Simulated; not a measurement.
A series of runs on Bi2Te2Pb2S3 (P-3m1).

It takes space group P-3m1 (No. 164, trigonal). Conventional cell: a = 4.258 Å, b = 4.258 Å, c = 16.943 Å, α = 90.00°, β = 90.00°, γ = 120.00°. Bi has 3 S at 3.02 Å and 3 Te at 3.04 Å nearest. Nearest to Te lie 3 Bi at 3.04 Å. Pb has 6 S at 2.99 to 3.00 Å nearest. Nearest to S lie 3 Pb at 2.99 Å and 3 Bi at 3.02 Å. Nearest to S lie 6 Pb at 3.00 Å. Farther neighbours and most contacts between anions are not listed.

```
Bi Te Pb S
1.0
     4.25788    0.00000    0.00000
    -2.12894    3.68743    0.00000
     0.00000    0.00000   16.94310
Bi Te Pb S
2 2 2 3
Cartesian
  0.0000 0.0000 3.3000
  0.0000 0.0000 13.6431
  0.0000 2.4583 15.4284
  2.1289 1.2291 1.5147
  0.0000 2.4583 10.1867
  2.1289 1.2291 6.7564
  0.0000 2.4583 5.0519
  2.1289 1.2291 11.8912
  0.0000 0.0000 8.4716
```

The cell and positions come from the Crystallography Open Database and are kept as given unless a step says otherwise. Spin-orbit coupling is left out unless a run names it.

Gaps on one mesh (6×6×2 mesh, 1000 empty bands, screening to 140 eV, PAW set soft_1 files) as the start is changed. Program: an electronic-structure code.

```
                         run  exact-exchange fraction  start gap (eV)  G0W0 gap (eV)
                         PBE                        0           0.385          0.696
PBE with 10 % exact exchange                      0.1           0.742          0.803
PBE with 50 % exact exchange                      0.5           2.453          1.317
PBE with 60 % exact exchange                      0.6           2.933          1.441
PBE with 75 % exact exchange                     0.75           3.682          1.626
```

Fit the last column against the exact-exchange fraction by a straight line and predict the withheld run, PBE with 35 % exact exchange (exact-exchange fraction = 0.35). How good is the prediction?

Least squares: the means are x = 0.39 and y = 1.177 eV; Σ(x − x̄)(y − ȳ) = 0.5284 and Σ(x − x̄)² = 0.422, so the slope is 1.252.

G0W0: 0.688 +1.2522 x eV, with an r.m.s. residual of 0.006 eV. It predicts 1.127 eV; the run gave 1.126 eV, a miss of −0.001 eV, 0 % of the range of the series. The prediction is good.

The start's gap rises by 4.37 eV per unit and the G0W0 gap by 1.25 eV, 29 % of it: G0W0 removes part of the dependence on its start, not all.

Limits: not at the basis limit; model gap, bands may invert with spin-orbit coupling; no spin-orbit coupling; coarse k mesh.

Wall times in the study that this comes from, which may hold more runs than are used here (G0W0, Bi2Te2Pb2S3, 9 atoms, k-mesh 6×6×2, cutoff 420 eV, 1000 empty bands, screening cutoff 140 eV, contour deformation), all on 1 × NVIDIA H100 80GB HBM3 (shared by up to 3 runs) with 4 threads of AMD EPYC 7R13 (Zen 3), shared host:

| level | runs | wall time |
| --- | --- | --- |
| PBE | 1 | 90 s |
| PBE-type hybrid | 5 | 4.5 to 8.4 min each |

[Paths, hosts, dates, memory and timing lines, banners, echoed tables and standing remarks are left out of the program output.]

[Logs are printed without paths, hosts, clocks, repeated set-up lines and the standing remarks that a program may print on its own settings, such as how far it seeks lower states.]

[Runs of the session that timed out or met a known fault of the program may be left out.]

[Cells called generated may have been cut or substituted from an entry of the Crystallography Open Database or the Materials Project.]

[Hosts, paths, dates, database ids (printed as entryN), source tags and the programs' standing remarks are cut or masked in the printed files.]
